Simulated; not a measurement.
**The self-interstitial Al_i (8-fold void) in Al2O3 (R-3c) at charge 0**

One charge state (0) of a self-interstitial in Al2O3 (R-3c), run in a cell of 80 host atoms with 1 Al put in.

Program: an electronic-structure code. Level of theory: plane-wave PAW DFT, PBEsol; relaxation and single points of a defect supercell. Results are calculated unless marked as measured.

### Step 1. Starting point

The cell holds 81 atoms: 33 Al and 48 O. Cell: a = 10.280 Å, b = 10.280 Å, c = 10.280 Å, α = 55.3°, β = 55.3°, γ = 55.3°. It derives from Al2O3 (space group R-3c). Nearest the centre at fractional (0.495, 0.496, 0.009): Al81 at 0.00 Å, Al63 at 1.93 Å, Al12 at 1.93 Å, O47 at 1.93 Å, O10 at 1.93 Å, O59 at 1.98 Å, O28 at 1.99 Å, O75 at 2.04 Å.

Structure file:

```xyz
81
Lattice="4.7739 2.7562 8.6765 -4.7739 2.7562 8.6765 0.0000 -5.5124 8.6765" Properties=species:S:1:pos:R:3 pbc="T T T"
Al    0.0000    0.0000    8.4326
Al    0.0000    0.0000   11.0896
Al    0.0000    0.0000    1.9252
Al    0.0000    0.0000    4.5822
O     0.9268   -1.3781    5.4228
O     1.6569    0.1136    7.5920
O    -1.6569   -0.1136    5.4228
O     0.7301    1.4917    5.4228
O    -0.7301   -1.4917    7.5920
O    -0.9268    1.3781    7.5920
Al    0.0000   -2.7562   12.7708
Al    0.0000   -2.7562   15.4279
Al    0.0000   -2.7562    6.2634
Al    0.0000   -2.7562    8.9205
O     0.9268   -4.1343    9.7611
O     1.6569   -2.6426   11.9302
O    -1.6569   -2.8698    9.7611
O     0.7301   -1.2645    9.7611
O    -0.7301   -4.2479   11.9302
O    -0.9268   -1.3781   11.9302
Al   -2.3869    1.3781   12.7708
Al   -2.3869    1.3781   15.4279
Al   -2.3869    1.3781    6.2634
Al   -2.3869    1.3781    8.9205
O    -1.4601    0.0000    9.7611
O    -0.7301    1.4917   11.9302
O    -4.0438    1.2645    9.7611
O    -1.6569    2.8698    9.7611
O    -3.1170   -0.1136   11.9302
O    -3.3137    2.7562   11.9302
Al   -2.3869   -1.3781   17.1091
Al   -2.3869   -1.3781   19.7662
Al   -2.3869   -1.3781   10.6017
Al   -2.3869   -1.3781   13.2588
O    -1.4601   -2.7562   14.0994
O    -0.7301   -1.2645   16.2685
O    -4.0438   -1.4917   14.0994
O    -1.6569    0.1136   14.0994
O    -3.1170   -2.8698   16.2685
O    -3.3137    0.0000   16.2685
Al    2.3869    1.3781   12.7708
Al    2.3869    1.3781   15.4279
Al    2.3869    1.3781    6.2634
Al    2.3869    1.3781    8.9205
O     3.3137    0.0000    9.7611
O     4.0438    1.4917   11.9302
O     0.7301    1.2645    9.7611
O     3.1170    2.8698    9.7611
O     1.6569   -0.1136   11.9302
O     1.4601    2.7562   11.9302
Al    2.3869   -1.3781   17.1091
Al    2.3869   -1.3781   19.7662
Al    2.3869   -1.3781   10.6017
Al    2.3869   -1.3781   13.2588
O     3.3137   -2.7562   14.0994
O     4.0438   -1.2645   16.2685
O     0.7301   -1.4917   14.0994
O     3.1170    0.1136   14.0994
O     1.6569   -2.8698   16.2685
O     1.4601    0.0000   16.2685
Al    0.0000    2.7562   17.1091
Al    0.0000    2.7562   19.7662
Al    0.0000    2.7562   10.6017
Al    0.0000    2.7562   13.2588
O     0.9268    1.3781   14.0994
O     1.6569    2.8698   16.2685
O    -1.6569    2.6426   14.0994
O     0.7301    4.2479   14.0994
O    -0.7301    1.2645   16.2685
O    -0.9268    4.1343   16.2685
Al    0.0000    0.0000   21.4474
Al    0.0000    0.0000   24.1045
Al    0.0000    0.0000   14.9400
Al    0.0000    0.0000   17.5970
O     0.9268   -1.3781   18.4376
O     1.6569    0.1136   20.6068
O    -1.6569   -0.1136   18.4376
O     0.7301    1.4917   18.4376
O    -0.7301   -1.4917   20.6068
O    -0.9268    1.3781   20.6068
Al   -0.0052    2.6798    8.6765
```

Screening for the image-charge correction: ε∞ = (3.30, 3.30, 3.26), ε0 = (9.72, 9.72, 11.81), computed on the host (DFPT, PBEsol).

The cell's shortest repeat is 9.5 Å.

Spin is on, and the cell's moment is fixed at 1 μB.

### Step 2. Relaxing the atoms, PBEsol

Each atom starts 0.05 Å or so off its site in a random direction. Forces are taken at one point at (¼, ¼, ¼). The electron count is odd, so at least one spin is unpaired; this run locks the moment at 1 μB.

The input, q0_M1.relax/input.yaml:

```yaml
crystal:
  lattice:
    - [2.38693371, 1.37809682, 4.33826903]
    - [-2.38693371, 1.37809682, 4.33826903]
    - [0.0, -2.75619364, 4.33826903]
  atoms:
    - { symbol: Al, position: [0.64792089, 0.64792089, 0.64792089] }
    - { symbol: Al, position: [0.85207911, 0.85207911, 0.85207911] }
    - { symbol: Al, position: [0.14792089, 0.14792089, 0.14792089] }
    - { symbol: Al, position: [0.35207911, 0.35207911, 0.35207911] }
    - { symbol: O, position: [0.44414023, 0.05585977, 0.75] }
    - { symbol: O, position: [0.94414023, 0.25, 0.55585977] }
    - { symbol: O, position: [0.05585977, 0.75, 0.44414023] }
    - { symbol: O, position: [0.75, 0.44414023, 0.05585977] }
    - { symbol: O, position: [0.25, 0.55585977, 0.94414023] }
    - { symbol: O, position: [0.55585977, 0.94414023, 0.25] }
  supercell: [2, 2, 2]
  defects:
    - { interstitial: { symbol: Al, position: [0.494839, 0.495925, 0.009237] } }
basis:
  ecutwfc: 420
  xc_grid: 2
hamiltonian:
  xc: pbesol
kpoints:
  mp_grid: { grid: [1, 1, 1], shift: [0.25, 0.25, 0.25] }
magnetization:
  spin_polarized: true
  initial_magnetization: 1
  spin_locking: { lock_magnetization: hard }
scf:
  occupations: { method: fixed }
  max_iter: 60
output:
  forces: true
  charged_corrections: { epsilon: [3.3, 3.3, 3.26], static_epsilon: [9.72, 9.72, 11.81] }
relax:
  f_tol: 0.02
  max_steps: 80
  random_displacement: { amplitude: 0.05, seed: 5293 }
checkpoint:
  write: "../q0_M1.relax.run"
  compress: false
  write_wavefunctions: true
  write_every: 100000
```

Started as:

```
$ dft run input.yaml --threads 8 --pin off --max-ram 22609MiB --backend cpu --events-out ev --progress --plain --runs-dir out
```

Numbers of over 12 decimals in the logs are rounded to 6 here.

What it wrote:

```text
[... repeated set-up lines and file paths are left out, and long positions are rounded to six places ...]
Engine: dft, aarch64-unknown-linux-gnu
Pseudopotentials: kind: paw
Pseudopotential: Al, paw, valence charge 3, recommended cutoff 420 eV (normal), Al.paw
Pseudopotential: O, paw, valence charge 6, recommended cutoff 420 eV (normal), O.paw
Functional definition: PBEsol
  exchange = pbesol_x
  correlation = pbesol_c
Crystal: 81 atoms, lattice volume = 684.980 Å³
Basis set: ecut = 420 eV, 13367 PW (Γ), exchange–correlation on 144×144×144 points (8 copies of the dense FFT grid, shifted against one another)
Bands: 275, of which v1, the nominal top of the filled ones, is band 194 counted from 1 (193 counted from 0)
Symmetry: 1 space group operations
k-points: 1
Non-local potential: Al, projectors of the file, l = 0: 2, l = 1: 2, l = 2: 1
Non-local potential: O, projectors of the file, l = 0: 2, l = 1: 2, l = 2: 1
PAW form: soft (Blöchl's): semilocal exchange-correlation on the pseudo side does not see the compensation charge
PAW frozen core: Al, regenerated for the run's functional, and the local potential with it (the file was generated under x = pbe(κ = 0.804, μ = 0.219515), c = pbe(β = 0.066725))
PAW frozen core: O, regenerated for the run's functional, and the local potential with it (the file was generated under x = pbe(κ = 0.804, μ = 0.219515), c = pbe(β = 0.066725))
PAW one-centre angular grid: Al, 110 points (default); XC on 64 Gauss nodes
PAW one-centre angular grid: O, 110 points (default); XC on 64 Gauss nodes
Initial density: superposition of atomic densities (chi_scale 0.1, normalization cell, long waves kept (reshape's long-wave potential 0.24 eV rms))
Starting moments: Σ|m| = 1 μB on 81 of 81 sites
Initial wavefunctions: pseudopotential atomic-orbital guess
Functional: x = pbesol(κ = 0.804, μ = 0.123457), c = pbesol(β = 0.046)
SCF iter   1: F=—  HF=-44363.131575 eV  |F-HF|=—  |Δ(HF+E_count)|=         —  Δρ=5.84e-2 (↑5.84e-2 ↓5.77e-2)  dr2=9.37e1  dr2_m=1.26e-1  M=1.000 μB ∫|m|=1.004 μB  β_m=0.30  ethr=3.10e-3  ⟨swp⟩=5.0  Hψ=1704  notcnv=0  defer=158
preconditioner: auto → Resta (q_TF=auto, 2.481 Å⁻¹)  ε∞=3.3  [insulator: Δε(μ)=0.773 eV  Ē_g=18.246 eV  n_scr=174 (ndim 8)  ℏωp=27.9 eV  f_vac=0.000  ε∞_Penn≈3.3]
spin=Collinear: Resta preconditioning applied to the charge; magnetization (m = ρ↑ − ρ↓) channel mixes plain (no charge-response kernel on spin).
SCF iter   2: F=—  HF=-44341.925325 eV  |F-HF|=—  |Δ(HF+E_count)|=    2.12e1  Δρ=2.87e-2 (↑2.87e-2 ↓2.86e-2)  dr2=2.33e1  dr2_m=3.56e-2  M=1.000 μB ∫|m|=1.006 μB  β_m=0.43  ethr=3.10e-3  ⟨swp⟩=3.0  Hψ=923  notcnv=0  defer=158
SCF iter   3: F=—  HF=-44335.631520 eV  |F-HF|=—  |Δ(HF+E_count)|=    6.29e0  Δρ=1.23e-2 (↑1.21e-2 ↓1.23e-2)  dr2=2.13e0  dr2_m=6.11e-3  M=1.000 μB ∫|m|=1.042 μB  β_m=0.68  ethr=3.10e-3  ⟨swp⟩=3.0  Hψ=788  notcnv=0  defer=157
SCF iter   4: F=—  HF=-44335.346071 eV  |F-HF|=—  |Δ(HF+E_count)|=   2.85e-1  Δρ=4.87e-3 (↑4.87e-3 ↓3.35e-3)  dr2=9.00e-1  dr2_m=9.77e-3  M=1.000 μB ∫|m|=1.059 μB  β_m=0.55  ethr=5.50e-4  ⟨swp⟩=3.5  Hψ=863  notcnv=0  defer=158
SCF iter   5: F=—  HF=-44335.210028 eV  |F-HF|=—  |Δ(HF+E_count)|=   1.36e-1  Δρ=1.37e-3 (↑1.37e-3 ↓8.74e-4)  dr2=3.31e-2  dr2_m=3.06e-3  M=1.000 μB ∫|m|=1.056 μB  β_m=0.61  ethr=2.33e-4  ⟨swp⟩=3.0  Hψ=548  notcnv=0  defer=159
SCF iter   6: F=—  HF=-44335.213010 eV  |F-HF|=—  |Δ(HF+E_count)|=   2.98e-3  Δρ=5.86e-4 (↑5.86e-4 ↓4.76e-4)  dr2=2.91e-3  dr2_m=9.55e-4  M=1.000 μB ∫|m|=1.048 μB  β_m=0.81  ethr=8.55e-6  ⟨swp⟩=3.0  Hψ=969  notcnv=0  defer=159
SCF iter   7: F=—  HF=-44335.216605 eV  |F-HF|=—  |Δ(HF+E_count)|=   3.59e-3  Δρ=2.89e-4 (↑2.89e-4 ↓1.83e-4)  dr2=1.17e-3  dr2_m=1.70e-4  M=1.000 μB ∫|m|=1.046 μB  β_m=0.81  ethr=7.53e-7  ⟨swp⟩=3.0  Hψ=794  notcnv=0  defer=159
SCF iter   8: F=—  HF=-44335.216766 eV  |F-HF|=—  |Δ(HF+E_count)|=   1.61e-4  Δρ=1.83e-4 (↑9.01e-5 ↓1.83e-4)  dr2=4.25e-4  dr2_m=4.02e-5  M=1.000 μB ∫|m|=1.045 μB  β_m=0.71  ethr=3.02e-7  ⟨swp⟩=2.5  Hψ=790  notcnv=0  defer=159
SCF iter   9: F=—  HF=-44335.216783 eV  |F-HF|=—  |Δ(HF+E_count)|=   1.72e-5  Δρ=1.05e-4 (↑1.05e-4 ↓4.36e-5)  dr2=5.47e-5  dr2_m=3.02e-5  M=1.000 μB ∫|m|=1.045 μB  β_m=0.86  ethr=1.10e-7  ⟨swp⟩=2.5  Hψ=785  notcnv=0  defer=159
SCF iter  10: F=—  HF=-44335.216849 eV  |F-HF|=—  |Δ(HF+E_count)|=   6.65e-5  Δρ=4.01e-5 (↑3.61e-5 ↓4.01e-5)  dr2=2.35e-5  dr2_m=1.85e-6  M=1.000 μB ∫|m|=1.045 μB  β_m=0.77  ethr=2.58e-9  ⟨swp⟩=5.0  Hψ=1676  notcnv=0
SCF iter  11: F=—  HF=-44335.216850 eV  |F-HF|=—  |Δ(HF+E_count)|=   3.22e-7  Δρ=1.33e-5 (↑1.33e-5 ↓1.12e-5)  dr2=2.46e-6  dr2_m=2.77e-7  M=1.000 μB ∫|m|=1.045 μB  β_m=0.75  ethr=2.58e-9  ⟨swp⟩=2.0  Hψ=1636  notcnv=0
SCF iter  12: F=—  HF=-44335.216850 eV  |F-HF|=—  |Δ(HF+E_count)|=   4.01e-7  Δρ=4.69e-6 (↑4.69e-6 ↓4.39e-6)  dr2=2.39e-7  dr2_m=7.49e-8  M=1.000 μB ∫|m|=1.045 μB  β_m=0.81  ethr=6.35e-10  ⟨swp⟩=3.0  Hψ=1236  notcnv=0
SCF iter  13: F=-44335.216850 eV  HF=-44335.216850 eV  |F-HF|=4.35e-8  |Δ(HF+E_count)|=   2.25e-7  Δρ=2.52e-6 (↑2.15e-6 ↓2.52e-6)  dr2=8.73e-8  dr2_m=8.24e-9  M=1.000 μB ∫|m|=1.045 μB  ethr=6.18e-11  ⟨swp⟩=3.0  Hψ=1092  notcnv=0
SCF 1 converged in 13 iterations: F = -44335.216850 eV  dr2 = 8.73e-8
  greatest PAW one-centre occupation: 0.880 electrons in one spin orbital (limit 2), on the O atom at site 9 (counted from 0), in its partial waves of l = 0
relax step   1: F+E_penalty+E_count = -44335.21685015 eV  Δ(F+E_penalty+E_count) = +0.000e0 eV  max|allowed force component| = 1.418e1 eV/Å  Δτ_max = 0.0000 Å  (13 SCF iters, dr2 threshold 1.00e-5 eV, accepted)
[... the SCF cycles and remarks between the steps are left out from here to the last step ...]
relax step   2: F+E_penalty+E_count = -44340.02773380 eV  Δ(F+E_penalty+E_count) = -4.811e0 eV  max|allowed force component| = 7.334e0 eV/Å  Δτ_max = 0.1606 Å  (6 SCF iters, dr2 threshold 1.00e-4 eV, accepted)
relax step   3: F+E_penalty+E_count = -44342.85159728 eV  Δ(F+E_penalty+E_count) = -2.824e0 eV  max|allowed force component| = 3.182e0 eV/Å  Δτ_max = 0.2000 Å  (7 SCF iters, dr2 threshold 1.00e-4 eV, accepted)
relax step   4: F+E_penalty+E_count = -44343.79150163 eV  Δ(F+E_penalty+E_count) = -9.399e-1 eV  max|allowed force component| = 7.973e-1 eV/Å  Δτ_max = 0.1942 Å  (6 SCF iters, dr2 threshold 1.00e-4 eV, accepted)
relax step   5: F+E_penalty+E_count = -44343.99902117 eV  Δ(F+E_penalty+E_count) = -2.075e-1 eV  max|allowed force component| = 4.747e-1 eV/Å  Δτ_max = 0.2000 Å  (6 SCF iters, dr2 threshold 3.99e-5 eV, accepted)
relax step   6: F+E_penalty+E_count = -44343.50714132 eV  Δ(F+E_penalty+E_count) = +4.919e-1 eV  max|allowed force component| = 1.690e0 eV/Å  Δτ_max = 0.2000 Å  (8 SCF iters, dr2 threshold 1.41e-5 eV, rejected (line search))
relax step   7: F+E_penalty+E_count = -44344.05607989 eV  Δ(F+E_penalty+E_count) = -5.706e-2 eV  max|allowed force component| = 2.435e-1 eV/Å  Δτ_max = 0.0669 Å  (10 SCF iters, accepted)
relax step   8: F+E_penalty+E_count = -44344.03304184 eV  Δ(F+E_penalty+E_count) = +2.304e-2 eV  max|allowed force component| = 3.738e-1 eV/Å  Δτ_max = 0.1000 Å  (5 SCF iters, dr2 threshold 1.56e-5 eV, rejected (line search))
relax step   9: F+E_penalty+E_count = -44344.06839881 eV  Δ(F+E_penalty+E_count) = -1.232e-2 eV  max|allowed force component| = 1.088e-1 eV/Å  Δτ_max = 0.0223 Å  (8 SCF iters, accepted)
relax step  10: F+E_penalty+E_count = -44344.06990057 eV  Δ(F+E_penalty+E_count) = -1.502e-3 eV  max|allowed force component| = 3.944e-2 eV/Å  Δτ_max = 0.0070 Å  (5 SCF iters, dr2 threshold 2.36e-6 eV, accepted)
relax step  11: F+E_penalty+E_count = -44344.07181590 eV  Δ(F+E_penalty+E_count) = -1.915e-3 eV  max|allowed force component| = 4.234e-2 eV/Å  Δτ_max = 0.0509 Å  (7 SCF iters, accepted)
relax step  12: F+E_penalty+E_count = -44344.07271231 eV  Δ(F+E_penalty+E_count) = -8.964e-4 eV  max|allowed force component| = 1.492e-1 eV/Å  Δτ_max = 0.0576 Å  (7 SCF iters, accepted)
relax step  13: F+E_penalty+E_count = -44344.07390817 eV  Δ(F+E_penalty+E_count) = -1.196e-3 eV  max|allowed force component| = 6.140e-2 eV/Å  Δτ_max = 0.0065 Å  (3 SCF iters, dr2 threshold 2.23e-5 eV, accepted)
relax step  14: F+E_penalty+E_count = -44344.07545430 eV  Δ(F+E_penalty+E_count) = -1.546e-3 eV  max|allowed force component| = 1.968e-2 eV/Å  Δτ_max = 0.0432 Å  (6 SCF iters, dr2 threshold 6.39e-7 eV, accepted)
iter 1 solved again at ethr=5.20e-11 eV; its pass at ethr=3.10e-3 eV (dr2=2.01e-7 eV) is discarded
SCF iter   1: F=—  HF=-44344.075454 eV  |F-HF|=—  |Δ(HF+E_count)|=         —  Δρ=3.73e-6 (↑3.73e-6 ↓3.70e-6)  dr2=2.01e-7  dr2_m=2.59e-10  M=1.000 μB ∫|m|=1.028 μB  β_m=0.30  ethr=5.20e-11  ⟨swp⟩=1.0  Hψ=1250  notcnv=0  defer=149
SCF iter   2: F=-44344.075454 eV  HF=-44344.075454 eV  |F-HF|=4.44e-9  |Δ(HF+E_count)|=   1.80e-8  Δρ=2.25e-6 (↑2.25e-6 ↓2.23e-6)  dr2=7.17e-8  dr2_m=1.33e-10  M=1.000 μB ∫|m|=1.028 μB  ethr=2.58e-11  ⟨swp⟩=1.5  Hψ=1295  notcnv=0
SCF 15 converged in 2 iterations: F = -44344.075454 eV  dr2 = 7.17e-8
relax step  15: F+E_penalty+E_count = -44344.07545435 eV  Δ(F+E_penalty+E_count) = -5.270e-8 eV  max|allowed force component| = 1.968e-2 eV/Å  Δτ_max = 0.0000 Å  (2 SCF iters, accepted)
NSCF: frozen V_eff on 1 k-points
the band table was solved once a step of the walk had ended and its energy, with any forces and stress, was formed, with the checks that follow a solve (2760 applications of the Hamiltonian). They found nothing against the state; [...]
SCF converged after 2 iterations
Magnetization: 1.0000 μB (194.0000 up, 193.0000 down)
Absolute magnetization: 1.0283 μB (∫|ρ↑−ρ↓|, with the PAW one-centre terms)
Spin contamination: 0.0003 ħ² per cell (⟨S²⟩ above its minimum at these occupations)
Per-site moments (μB) at R_I (Å): [(0.00353026, 0.752836), (0.00342115, 0.766019), (0.00247405, 0.760248), [... 78 left out ...]
Free energy (F): -44344.075454 eV
Harris-Foulkes:  -44344.075454 eV  (|F-HF|=4.44e-9)
Internal energy: -44344.075454 eV  (E = F + TS)
E sigma→0 (E₀):  -44344.075454 eV
Fermi energy:    14.152167 (↑ 14.152167, ↓ 12.724224) eV
--- Per-component energies (eV) ---
  E_band       = 559.419437
  E_kinetic    = 9495.993443
  E_local      = -15840.025582  (includes V_loc(G=0)·N_el)
  E_nonlocal   = 2634.928552
  E_hartree    = 5866.134870
  E_xc         = -4901.511704
  E_vxc        = -5589.493086  (∫ρ·V_xc dr)
  E_paw        = -22354.880542  (= ΣΔE_a)
  E_vpaw       = -1874.374377  (= ΣTr[D̂ρ^β])
  E_aug_tail   = 0.121063  (compensation charges beyond the density's cutoff)
  E_ewald      = -19247.160962
  E_core_change = 2.325407  (= ΣΔE_core)
  E_smearing   = -0.000000  (= −TS)
  E_closure    = -0.000000  (closes the sum)
  Σ components = -44344.075454   (vs F -44344.075454, Δ=0.00e0)
--- Forces (eV/Å), atoms counted from 1 ---
  atom   1  Al    -0.00095233     0.00634189     0.00561376
  atom   2  Al    -0.00061490    -0.00308678     0.00068501
  [... 7 atoms left out ...]
  atom  10  O      0.00041287     0.00069282     0.00401329
  [... 1 atom left out ...]
  atom  12  Al     0.00177810     0.00261237    -0.01968158
  [... 15 atoms left out ...]
  atom  28  O     -0.00483895     0.00563560     0.00607403
  [... 7 atoms left out ...]
  atom  36  O     -0.00517235     0.01128540     0.00021912
  [... 10 atoms left out ...]
  atom  47  O      0.00996682    -0.00217332     0.00296520
  [... 11 atoms left out ...]
  atom  59  O      0.00319952     0.00394449     0.00928423
  [... 3 atoms left out ...]
  atom  63  Al     0.00055249    -0.00456098     0.00907616
  [... 11 atoms left out ...]
  atom  75  O      0.00224014     0.00639261     0.00487625
  [... 5 atoms left out ...]
  atom  81  Al     0.00428903    -0.00097030    -0.00629596
  max |Σ_I F_I| component: 8.19e-5 eV/Å
--- Band table (eV) ---
  k-point 0 ↑: bands = ["-11.4530", "-10.9209", "-10.6096", "-10.4393", [... 267 left out ...] "20.7269", "20.8428", "20.8565", "20.9182"]
  k-point 0 ↓: bands = ["-11.4363", "-10.9060", "-10.5933", "-10.4249", [... 267 left out ...] "20.7627", "20.8801", "20.8962", "20.9544"]
--- Relaxed structure (15 steps of the walk, 13 accepted, 0 SCFs on fresh bases) ---
  F+E_penalty+E_count = -44344.07545435 eV   max|allowed force component| = 1.968e-2 eV/Å
  atoms:
    - { symbol: Al, position: [0.325295, 0.311652, 0.333800] }
    - { symbol: Al, position: [0.426232, 0.421583, 0.426745] }
    [... 7 atoms left out ...]
    - { symbol: O, position: [0.296867, 0.469901, 0.116727] }
    [... 1 atom left out ...]
    - { symbol: Al, position: [0.414945, 0.415635, 0.915074] }
    [... 15 atoms left out ...]
    - { symbol: O, position: [0.337380, 0.752821, 0.025652] }
    [... 7 atoms left out ...]
    - { symbol: O, position: [0.468893, 0.617069, 0.797881] }
    [... 10 atoms left out ...]
    - { symbol: O, position: [0.524718, 0.338908, 0.252685] }
    [... 11 atoms left out ...]
    - { symbol: O, position: [0.615932, 0.298609, 0.969532] }
    [... 3 atoms left out ...]
    - { symbol: Al, position: [0.592706, 0.591816, 0.090779] }
    [... 11 atoms left out ...]
    - { symbol: O, position: [0.753206, 0.526586, 0.837605] }
    [... 5 atoms left out ...]
    - { symbol: Al, position: [0.505758, 0.509382, 0.008799] }
```

It took 2.7 min on 8 threads of Arm Neoverse V2, shared host; peak memory 2.4 GiB; 18 min of CPU time.

The steps of the relaxation:

```tsv
step	energy less that of the first step (eV)	largest force component (eV/Å)
1	0.0000	14.1804
2	-4.8109	7.3336
3	-7.6347	3.1825
4	-8.5747	0.7973
5	-8.7822	0.4747
6	-8.2903	1.6895
7	-8.8392	0.2435
8	-8.8162	0.3738
9	-8.8515	0.1088
10	-8.8531	0.0394
11	-8.8550	0.0423
12	-8.8559	0.1492
13	-8.8571	0.0614
14	-8.8586	0.0197
15	-8.8586	0.0197
```

Relaxation steps 6, 8 were tried and not accepted.

The atoms that moved most (Å, from the sites as typed, ahead of the random displacement, the mean shift of all atoms taken out):

```tsv
atom	dx	dy	dz	length
Al63	0.009	0.006	0.463	0.463
O75	0.160	0.286	-0.067	0.334
O28	-0.322	-0.009	-0.080	0.332
O47	0.162	-0.279	-0.076	0.332
Al12	0.001	-0.001	-0.282	0.282
Al64	-0.001	-0.001	0.219	0.219
Al81	-0.008	0.067	0.207	0.218
O36	0.027	-0.143	0.076	0.164
```

The largest force component ends at 0.0197 eV/Å, within the tolerance of 0.02 eV/Å. The energy fell by 8.86 eV, counted from the randomly displaced start.

Neighbours of Al81 at the end:

```tsv
atom	distance (Å)
O10	1.943
O36	1.949
O59	1.955
O28	2.125
O47	2.137
O75	2.160
Al63	2.181
Al12	2.415
```

(Part 1 of 2 ends here.)

[Logs are printed without paths, hosts, clocks, repeated set-up lines and the standing remarks that a program may print on its own settings, such as how far it seeks lower states.]

[Hosts, paths, dates, database ids (printed as entryN), source tags and the programs' standing remarks are cut or masked in the printed files.]

[A defect's name tells the site on which it was built; relaxed atoms can leave that site.]

[For some hosts the program warned that the k-mesh of the response run may be too coarse for force constants and the static dielectric constant; such warnings are not shown here.]
